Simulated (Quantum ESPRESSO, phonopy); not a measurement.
## LiF: zero-point energy against volume, fitted and tested on a withheld row

System: LiF, 1 Li and 1 F in the cell, space group Fm-3m. From the study “LiF (Fm-3m): phonons against volume”.

Method: DFT PBE+D3(BJ), scalar-relativistic, plane waves, GBRV ultrasoft pseudopotentials (Quantum ESPRESSO 7.5). Settings shared by all rows: cutoff 45 Ry. The supercell is 7.0 Å across at its narrowest and was not tested against a larger one: only its own wavevectors are exact, and acoustic branches between them, with the entropy at low temperature, can be off.

The table, with one value held back:

```tsv
volume (Å³/atom)	zero-point energy (meV/atom)
7.7489	64.705
7.8687	63.220
7.9885	61.775
8.1084	?
8.2282	58.980
8.388	57.175
```

Q: What zero-point energy should the row at volume = 8.1084 Å³/atom hold? Fit a suitable law to the other rows.

**Law.** The zero-point energy is half the sum of ħω, so with a mean Grüneisen parameter its logarithm is a straight line in u = ln(V/8.1084). In symbols, ln E_zp = c0 + c1 u, with zero-point energy in meV/atom.

**Fit.** Least squares on 5 rows: the means are -0.0083374 for u and 4.11264 for ln E_zp; the sums about the means are Sxx = 0.00419596 and Sxy = -0.00654871. So c1 = Sxy/Sxx = -1.56072 and c0 = 4.11264 − c1 × (-0.0083374) = 4.09963.

```tsv
volume (Å³/atom)	u	ln E_zp	computed	fit	computed − fit
7.7489	-0.04535	4.1698	64.705	64.7419	-0.0369
7.8687	-0.030008	4.1466	63.220	63.2101	0.0099
7.9885	-0.014898	4.1235	61.775	61.7369	0.0381
8.2282	0.014667	4.0772	58.980	58.9529	0.0271
8.388	0.033902	4.0461	57.175	57.2094	-0.0344
```

The slope gives a mean γ = −c1 = 1.56, weighted by frequency.

**Prediction.** At volume = 8.1084 Å³/atom, u = 0, the fit gives ln E_zp = 4.0996, so the law predicts 60.3180 meV/atom. The computed value is 60.360 meV/atom, 0.0420 above the prediction (0.1 % of it). The row lies between fitted rows, so this is an interpolation.

Wall times in the study that this comes from, which may hold more runs than are used here (PBE+D3(BJ), LiF, cutoff 45 Ry), on shared hosts:

| program | run | atoms | k-mesh | supercell | hardware | runs | wall time |
| --- | --- | --- | --- | --- | --- | --- | --- |
| Quantum ESPRESSO's pw.x | SCF | 2 | 8×8×8 | – | 4 MPI ranks of Arm Neoverse V2 | 1 | 1.3 s |
| Quantum ESPRESSO's pw.x | cell relaxation | 2 | 10×10×10 | – | 4 MPI ranks of Arm Neoverse V2 | 1 | 4.6 s |
| Quantum ESPRESSO's pw.x | SCF | 2 | 12×12×12 | – | 4 MPI ranks of Arm Neoverse V2 | 6 | 2 to 2.4 s each |
| Quantum ESPRESSO's d3hess.x | Hessian of the dispersion term | 2 | 12×12×12 | – | 1 thread of Arm Neoverse V2 | 6 | 1.9 to 2 s each |
| Quantum ESPRESSO's ph.x | phonons by linear response | 2 | 12×12×12 | – | 4 MPI ranks of Arm Neoverse V2 | 6 | 19 to 22 s each |
| Quantum ESPRESSO's pw.x | SCF | 54 in the unit cell | 3×3×3 | 3×3×3 | 2 MPI ranks of Arm Neoverse V2 | 7 | 7.4 to 8.6 min each |

Each time is that of one step. Some steps read the files of earlier runs, which need not all be listed here.

[Logs are printed without paths, hosts, clocks, repeated set-up lines and the standing remarks that a program may print on its own settings, such as how far it seeks lower states.]

[Hosts, paths, dates, database ids (printed as entryN), source tags and the programs' standing remarks are cut or masked in the printed files.]

[A step with changed settings may run another functional than the one named; its input shows which.]
